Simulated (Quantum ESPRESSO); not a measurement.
**MnCoO3: parallel and opposed starts**

Does MnCoO3 prefer parallel or opposed moments, or none?

Method: PBE with U = 3.5 eV on Co d and U = 4 eV on Mn d (ortho-atomic projectors); plane waves with GBRV 1.5 PBE potentials, no spin-orbit coupling, in Quantum ESPRESSO 7.5.

### Step 1. The starting structure

The structure is trigonal, space group R-3 (No. 148). Conventional cell: a = 4.926 Å, b = 4.926 Å, c = 13.734 Å, α = 90.00°, β = 90.00°, γ = 120.00°. Nearest to Mn lie 6 O at 1.90 to 1.93 Å. Nearest to Co lie 6 O at 1.99 to 2.17 Å. Nearest to O lie 2 Mn at 1.90 to 1.93 Å and 2 Co at 1.99 to 2.17 Å. Farther neighbours and most contacts between anions are not listed.

The cell comes from Materials Project 2023-11-01, a database of computed structures, and need not be the stable phase.

### Step 2. Start 1: ferro ++++

The signs are those of the starting moments on the seeded atoms, the atoms that are given a moment.

Input file pw.in:

```
&CONTROL
  calculation = 'scf'
  prefix = 'pwscf'
  outdir = './tmp'
  pseudo_dir = './pseudo'
  disk_io = 'nowf'
/
&SYSTEM
  ibrav = 0
  celldm(1) = 8
  nat = 10
  ntyp = 3
  ecutwfc = 40
  ecutrho = 280
  nbnd = 72
  occupations = 'smearing'
  smearing = 'fd'
  degauss = 0.00367493
  nspin = 2
  starting_magnetization(1) = 0.3
  starting_magnetization(2) = 0.1765
  starting_magnetization(3) = 0
/
&ELECTRONS
  conv_thr = 2d-08
  electron_maxstep = 150
  mixing_beta = 0.3
/
ATOMIC_SPECIES
Mn     54.9380 mn_pbe_v1.5.uspp.F.UPF
Co     58.9332 co_pbe_v1.2.uspp.F.UPF
O      15.9990 o_pbe_v1.2.uspp.F.UPF
CELL_PARAMETERS alat
   0.5817905606227    0.3358969367921    1.0813843777135
  -0.5817905606227    0.3358969367921    1.0813843777135
   0.0000000000000   -0.6717938735842    1.0813843777135
ATOMIC_POSITIONS crystal
Mn      0.1579004700    0.1579004700    0.1579004700
Mn      0.8420995300    0.8420995300    0.8420995300
Co      0.3575765300    0.3575765300    0.3575765300
Co      0.6424234700    0.6424234700    0.6424234700
O       0.9468011200    0.5611167400    0.2256569800
O       0.2256569800    0.9468011200    0.5611167400
O       0.5611167400    0.2256569800    0.9468011200
O       0.0531988800    0.4388832600    0.7743430200
O       0.4388832600    0.7743430200    0.0531988800
O       0.7743430200    0.0531988800    0.4388832600
K_POINTS automatic
6 6 6 0 0 0
HUBBARD {ortho-atomic}
U Mn-3d 4.0000
U Co-3d 3.5000
```

Run with:

```sh
> OMP_NUM_THREADS=1 mpirun -n 4 pw.x -nk 4 -in pw.in > pw.out
```

Output:

```text
Program PWSCF v.7.5 starts

     Message from routine setup:
     using ibrav=0 with symmetry is DISCOURAGED, use correct ibrav instead

     K-points division:     npool     =       4
     Subspace diagonalization in iterative solution of the eigenvalue problem:

     G-vector sticks info
     --------------------
     sticks:   dense  smooth     PW     G-vecs:    dense   smooth      PW
     Sum        1885    1083    331                51401    22277    3769

     Using Slab Decomposition

     bravais-lattice index     =            0
     lattice parameter (alat)  =       8.0000  a.u.
     unit-cell volume          =     649.1933 (a.u.)^3
     number of atoms/cell      =           10
     number of atomic types    =            3
     number of electrons       =       100.00
     number of Kohn-Sham states=           72
     kinetic-energy cutoff     =      40.0000  Ry
     charge density cutoff     =     280.0000  Ry
     scf convergence threshold =      2.0E-08
     mixing beta               =       0.3000
     number of iterations used =            8  plain     mixing
     Exchange-correlation= SLA  PW   PBE  PBE
                           (   1   4   3   4   0   0   0)
     Hubbard projectors: ortho-atomic
     Hubbard parameters of DFT+U (Dudarev formulation) in eV:
     U(Mn-3d) =  4.0000
     U(Co-3d) =  3.5000

     Internal variables: lda_plus_u =T, lda_plus_u_kind = 0

     Internal variables: orbital_resolved =F, hub_pot_fix =F, apply_U = F

     celldm(1)=   8.000000  celldm(2)=   0.000000  celldm(3)=   0.000000
     celldm(4)=   0.000000  celldm(5)=   0.000000  celldm(6)=   0.000000

     crystal axes: (cart. coord. in units of alat)
               a(1) = (   0.581791   0.335897   1.081384 )
               a(2) = (  -0.581791   0.335897   1.081384 )
               a(3) = (   0.000000  -0.671794   1.081384 )

     reciprocal axes: (cart. coord. in units 2 pi/alat)
               b(1) = (  0.859416  0.496184  0.308247 )
               b(2) = ( -0.859416  0.496184  0.308247 )
               b(3) = ( -0.000000 -0.992368  0.308247 )

     PseudoPot. # 1 for Mn read from file:
     mn_pbe_v1.5.uspp.F.UPF
     Pseudo is Ultrasoft + core correction, Zval = 15.0
     Generated by new atomic code, or converted to UPF format
     Using radial grid of  859 points,  6 beta functions with:
                l(1) =   0
                l(2) =   0
                l(3) =   1
                l(4) =   1
                l(5) =   2
                l(6) =   2
     Q(r) pseudized with  8 coefficients,  rinner =    0.950   0.950   0.950
                                                       0.950   0.950

     PseudoPot. # 2 for Co read from file:
     co_pbe_v1.2.uspp.F.UPF
     Pseudo is Ultrasoft + core correction, Zval = 17.0
     Generated by new atomic code, or converted to UPF format
     Using radial grid of  863 points,  6 beta functions with:
                l(1) =   0
                l(2) =   0
                l(3) =   1
                l(4) =   1
                l(5) =   2
                l(6) =   2
     Q(r) pseudized with  8 coefficients,  rinner =    1.200   1.200   1.200
                                                       1.200   1.200

     PseudoPot. # 3 for O  read from file:
     o_pbe_v1.2.uspp.F.UPF
     Pseudo is Ultrasoft + core correction, Zval =  6.0
     Generated by new atomic code, or converted to UPF format
     Using radial grid of  737 points,  5 beta functions with:
                l(1) =   0
                l(2) =   0
                l(3) =   1
                l(4) =   1
                l(5) =   2
     Q(r) pseudized with  8 coefficients,  rinner =    0.900   0.900   0.900
                                                       0.900   0.900

     atomic species   valence    mass     pseudopotential
     Mn               15.00    54.93800     Mn( 1.00)
     Co               17.00    58.93320     Co( 1.00)
     O                 6.00    15.99900     O ( 1.00)

     Starting magnetic structure
     atomic species   magnetization
     Mn              0.300
     Co              0.176
     O               0.000

      6 Sym. Ops., with inversion, found

   Cartesian axes

     site n.     atom                  positions (alat units)
         1        Mn     tau(   1) = (  -0.0000000   0.0000000   0.5122533  )
         2        Mn     tau(   2) = (   0.0000000   0.0000000   2.7318998  )
         3        Co     tau(   3) = (  -0.0000000   0.0000000   1.1600330  )
         4        Co     tau(   4) = (  -0.0000000  -0.0000000   2.0841201  )
         5        O      tau(   5) = (   0.2243875   0.3549100   1.8746607  )
         6        O      tau(   6) = (  -0.4195549   0.0168703   1.8746607  )
         7        O      tau(   7) = (   0.1951673  -0.3717803   1.8746607  )
         8        O      tau(   8) = (  -0.2243875  -0.3549100   1.3694924  )
         9        O      tau(   9) = (  -0.1951673   0.3717803   1.3694924  )
        10        O      tau(  10) = (   0.4195549  -0.0168703   1.3694924  )

     number of k points=    40  Fermi-Dirac smearing, width (Ry)=  0.0037
                       cart. coord. in units 2pi/alat
        k(    1) = (   0.0000000   0.0000000   0.0000000), wk =   0.0046296
        k(    2) = (  -0.0000000  -0.1653946   0.0513745), wk =   0.0277778
        k(    3) = (  -0.0000000  -0.3307893   0.1027490), wk =   0.0277778
        k(    4) = (   0.0000000   0.4961839  -0.1541234), wk =   0.0138889
        k(    5) = (  -0.1432360  -0.0826973   0.1027490), wk =   0.0277778
        [... 35 further k-points ...]

     Dense  grid:    51401 G-vectors     FFT dimensions: (  60,  60,  60)

     Smooth grid:    22277 G-vectors     FFT dimensions: (  45,  45,  45)

     Check: negative core charge=   -0.000042
     Generating pointlists ...
     new r_m :   0.1849 (alat units)  1.4795 (a.u.) for type    1
     new r_m :   0.1936 (alat units)  1.5485 (a.u.) for type    2
     new r_m :   0.1849 (alat units)  1.4795 (a.u.) for type    3

     Initial potential from superposition of free atoms

     starting charge      96.9998, renormalised to     100.0000

     STARTING HUBBARD OCCUPATIONS:

     =================== HUBBARD OCCUPATIONS ===================
     ------------------------ ATOM    1 ------------------------
     Tr[ns(  1)] (up, down, total) =   5.00000  0.00000  5.00000
     Atomic magnetic moment for atom   1 =   5.00000
     [... lines left out ...]
     ------------------------ ATOM    2 ------------------------
     Tr[ns(  2)] (up, down, total) =   5.00000  0.00000  5.00000
     Atomic magnetic moment for atom   2 =   5.00000
     [... lines left out ...]
     ------------------------ ATOM    3 ------------------------
     Tr[ns(  3)] (up, down, total) =   5.00000  2.00000  7.00000
     Atomic magnetic moment for atom   3 =   3.00000
     [... lines left out ...]
     ------------------------ ATOM    4 ------------------------
     Tr[ns(  4)] (up, down, total) =   5.00000  2.00000  7.00000
     Atomic magnetic moment for atom   4 =   3.00000
     [... lines left out ...]
     Number of occupied Hubbard levels =   24.0000

     Atomic wfc used for Hubbard projectors are orthogonalized

     Starting wfcs are   76 randomized atomic wfcs

     Self-consistent Calculation

     iteration #  1     ecut=    40.00 Ry     beta= 0.30
     Davidson diagonalization with overlap
     ethr =  1.00E-02,  avg # of iterations =  4.3

     =================== HUBBARD OCCUPATIONS ===================
     ------------------------ ATOM    1 ------------------------
     Tr[ns(  1)] (up, down, total) =   4.82590  0.28508  5.11098
     Atomic magnetic moment for atom   1 =   4.54083
     [... lines left out ...]
     ------------------------ ATOM    2 ------------------------
     Tr[ns(  2)] (up, down, total) =   4.82590  0.28508  5.11098
     Atomic magnetic moment for atom   2 =   4.54083
     [... lines left out ...]
     ------------------------ ATOM    3 ------------------------
     Tr[ns(  3)] (up, down, total) =   4.86909  0.25559  5.12468
     Atomic magnetic moment for atom   3 =   4.61349
     [... lines left out ...]
     ------------------------ ATOM    4 ------------------------
     Tr[ns(  4)] (up, down, total) =   4.86909  0.25559  5.12468
     Atomic magnetic moment for atom   4 =   4.61349
     [... lines left out ...]
     Number of occupied Hubbard levels =   20.4713

     total energy              =   -1208.87185764 Ry
     estimated scf accuracy    <      13.01812077 Ry

     total magnetization       =    19.69 Bohr mag/cell
     absolute magnetization    =    19.69 Bohr mag/cell

     iteration #  2     ecut=    40.00 Ry     beta= 0.30
     Davidson diagonalization with overlap
     ethr =  1.00E-02,  avg # of iterations =  2.0

     total energy              =   -1209.20249196 Ry
     estimated scf accuracy    <      44.29812175 Ry

     total magnetization       =     0.00 Bohr mag/cell
     absolute magnetization    =     4.21 Bohr mag/cell

     iteration #  3     ecut=    40.00 Ry     beta= 0.30
     Davidson diagonalization with overlap
     ethr =  1.00E-02,  avg # of iterations =  1.6

     total energy              =   -1212.24101359 Ry
     estimated scf accuracy    <       1.24050172 Ry

     total magnetization       =    15.76 Bohr mag/cell
     absolute magnetization    =    15.82 Bohr mag/cell

     [... further iterations left out ...]

     iteration # 19     ecut=    40.00 Ry     beta= 0.30
     Davidson diagonalization with overlap
     ethr =  4.71E-10,  avg # of iterations =  1.0

     total energy              =   -1212.74416322 Ry
     estimated scf accuracy    <       0.00000030 Ry

     total magnetization       =    12.00 Bohr mag/cell
     absolute magnetization    =    12.73 Bohr mag/cell

     iteration # 20     ecut=    40.00 Ry     beta= 0.30
     Davidson diagonalization with overlap
     ethr =  2.96E-10,  avg # of iterations =  2.0

     total energy              =   -1212.74416396 Ry
     estimated scf accuracy    <       0.00000015 Ry

     total magnetization       =    12.00 Bohr mag/cell
     absolute magnetization    =    12.73 Bohr mag/cell

     iteration # 21     ecut=    40.00 Ry     beta= 0.30
     Davidson diagonalization with overlap
     ethr =  1.49E-10,  avg # of iterations =  1.5

     total energy              =   -1212.74416427 Ry
     estimated scf accuracy    <       0.00000006 Ry

     total magnetization       =    12.00 Bohr mag/cell
     absolute magnetization    =    12.73 Bohr mag/cell

     iteration # 22     ecut=    40.00 Ry     beta= 0.30
     Davidson diagonalization with overlap
     ethr =  5.57E-11,  avg # of iterations =  2.0

     Magnetic moment per site  (integrated on atomic sphere of radius R)
     atom   1 (R=0.185)  charge= 11.7043  magn=  2.8754
     atom   2 (R=0.185)  charge= 11.7043  magn=  2.8754
     atom   3 (R=0.194)  charge= 14.2653  magn=  2.4878
     atom   4 (R=0.194)  charge= 14.2653  magn=  2.4878
     atom   5 (R=0.185)  charge=  5.2758  magn= -0.0117
     atom   6 (R=0.185)  charge=  5.2758  magn= -0.0117
     atom   7 (R=0.185)  charge=  5.2758  magn= -0.0117
     atom   8 (R=0.185)  charge=  5.2758  magn= -0.0117
     atom   9 (R=0.185)  charge=  5.2758  magn= -0.0117
     atom  10 (R=0.185)  charge=  5.2758  magn= -0.0117

     End of self-consistent calculation

     =================== HUBBARD OCCUPATIONS ===================
     ------------------------ ATOM    1 ------------------------
     Tr[ns(  1)] (up, down, total) =   4.16499  0.86161  5.02660
     Atomic magnetic moment for atom   1 =   3.30339
     [... lines left out ...]
     ------------------------ ATOM    2 ------------------------
     Tr[ns(  2)] (up, down, total) =   4.16499  0.86161  5.02660
     Atomic magnetic moment for atom   2 =   3.30339
     [... lines left out ...]
     ------------------------ ATOM    3 ------------------------
     Tr[ns(  3)] (up, down, total) =   4.92164  2.28915  7.21079
     Atomic magnetic moment for atom   3 =   2.63249
     [... lines left out ...]
     ------------------------ ATOM    4 ------------------------
     Tr[ns(  4)] (up, down, total) =   4.92164  2.28915  7.21079
     Atomic magnetic moment for atom   4 =   2.63249
     [... lines left out ...]
     Number of occupied Hubbard levels =   24.4748

     [... lines left out ...]
     the Fermi energy is    11.8232 ev

!    total energy              =   -1212.74416449 Ry
     estimated scf accuracy    <       0.00000002 Ry
     smearing contrib. (-TS)   =      -0.00000009 Ry
     internal energy E=F+TS    =   -1212.74416439 Ry

     The total energy is F=E-TS. E is the sum of the following terms:
     one-electron contribution =    -666.46320696 Ry
     hartree contribution      =     386.28606839 Ry
     xc contribution           =    -162.56305907 Ry
     ewald contribution        =    -770.45047673 Ry
     Hubbard energy            =       0.44650999 Ry

     total magnetization       =    12.00 Bohr mag/cell
     absolute magnetization    =    12.73 Bohr mag/cell

     convergence has been achieved in  22 iterations

=------------------------------------------------------------------------------=
   JOB DONE.
=------------------------------------------------------------------------------=
```

Run time: 2.6 min. Hardware: 4 MPI ranks of Intel Xeon Platinum 8488C (Sapphire Rapids), shared host; peak memory 0.91 GiB.

Spin moment in the atom's sphere by atom:

| atom | spin moment in the atom's sphere (μB) |
| --- | --- |
| Mn1 | 2.88 |
| Mn2 | 2.88 |
| Co3 | 2.49 |
| Co4 | 2.49 |
| O5 | -0.01 |
| O6 | -0.01 |
| O7 | -0.01 |
| O8 | -0.01 |
| O9 | -0.01 |
| O10 | -0.01 |

Numbers from this step:

| Quantity | Value |
| --- | --- |
| smearing term TS | 1.29e-6 eV |
| magnetization | 12 μB |
| absolute magnetization | 12.73 μB |
| final state | ferromagnetic |

Spin density in the ac plane of the conventional cell at fractional y = 0.000, with atoms of Mn and Co and O within 0.2 Å of it.

Ten even steps from '0' (-0.1 e/Å³) to '9' (6.9 e/Å³), each cell a mean:
```
00000000000000
00000000000000
10000000000001
72000000000015
31000000000001
00000000000000
00000000000000
30000000000002
92000000000005
20000000000001
00000000000000
00000000000000
00000000000000
00000000000000
40000000000003
92000000000005
10000000000000
00000000000000
00000000000000
51000000000014
62000000000004
00000000000000
00000000000000
00000000000000
```
Columns run along a (4.9 Å), rows up along c (13.7 Å), edges of the conventional cell, whose origin can differ from the input's. Atoms in or near the plane, at fractional coordinates: Mn at (0.00, 0.84), Mn at (0.00, 0.16), Co at (0.00, 0.64), Co at (0.00, 0.36), O at (0.69, 0.09), O at (0.68, 0.76), O at (0.63, 0.42), O at (0.31, 0.91), O at (0.37, 0.58), O at (0.32, 0.24).

Valence density in the ac plane of the conventional cell at fractional y = 0.000, with atoms of Mn and Co and O within 0.2 Å of it. It is the smooth field of the valence electrons, not physical close to the nuclei.

Values in e/Å³, 24 rows by 14 columns, each cell a mean:
```
 0  0  0  0  1  1  0  0  0  0  0  0  0  0
 0  0  1  2  5  4  2  0  0  0  0  0  0  0
 4  2  1  2  5  4  2  0  0  0  0  0  1  3
15  9  1  1  1  1  0  0  0  0  0  0  4 15
 9  4  1  0  0  0  0  0  1  1  1  1  2  7
 0  0  0  0  0  0  0  1  3  6  6  2  1  0
 0  0  0  0  0  0  0  0  1  3  3  1  0  0
 8  3  1  0  0  0  0  0  0  0  0  0  1  6
35 10  1  0  1  1  0  0  0  0  0  0  4 24
 5  2  1  1  4  5  3  1  0  0  0  0  1  4
 0  0  0  1  4  5  3  1  0  0  0  0  0  0
 0  0  0  0  1  1  1  0  0  0  0  0  0  0
 0  0  0  0  0  0  0  1  1  1  1  0  0  0
 0  0  0  0  0  0  0  2  5  6  3  1  0  0
13  5  1  0  0  0  0  1  3  4  2  1  2  9
32  9  1  0  0  0  0  0  0  0  0  0  4 23
 3  1  0  1  1  1  0  0  0  0  0  0  1  2
 0  0  1  3  5  4  1  0  0  0  0  0  0  0
 1  1  1  3  5  4  1  0  0  0  0  0  0  1
12  6  1  1  1  1  0  0  0  0  0  0  2 11
14  7  1  0  0  0  0  0  1  1  1  1  3 12
 1  1  0  0  0  0  0  1  4  6  4  1  1  1
 0  0  0  0  0  0  0  1  2  3  2  1  0  0
 0  0  0  0  0  0  0  0  0  0  0  0  0  0
```
Columns run along a (4.9 Å), rows up along c (13.7 Å), edges of the conventional cell, whose origin can differ from the input's. Atoms in or near the plane, at fractional coordinates: Mn at (0.00, 0.84), Mn at (0.00, 0.16), Co at (0.00, 0.64), Co at (0.00, 0.36), O at (0.69, 0.09), O at (0.68, 0.76), O at (0.63, 0.42), O at (0.31, 0.91), O at (0.37, 0.58), O at (0.32, 0.24).

(Part 1 of 3 ends here.)

[Logs and program files are shortened in this print: banners, set-up blocks, solver, clock and traceback lines can be left out without a mark of their own.]

[Logs are printed without paths, hosts, clocks, repeated set-up lines and the standing remarks that a program may print on its own settings, such as how far it seeks lower states.]

[Hosts, paths, dates, database ids (printed as entryN), source tags and the programs' standing remarks are cut or masked in the printed files.]

[Where a cell is said to come from a database of computed structures, the database is the Materials Project.]
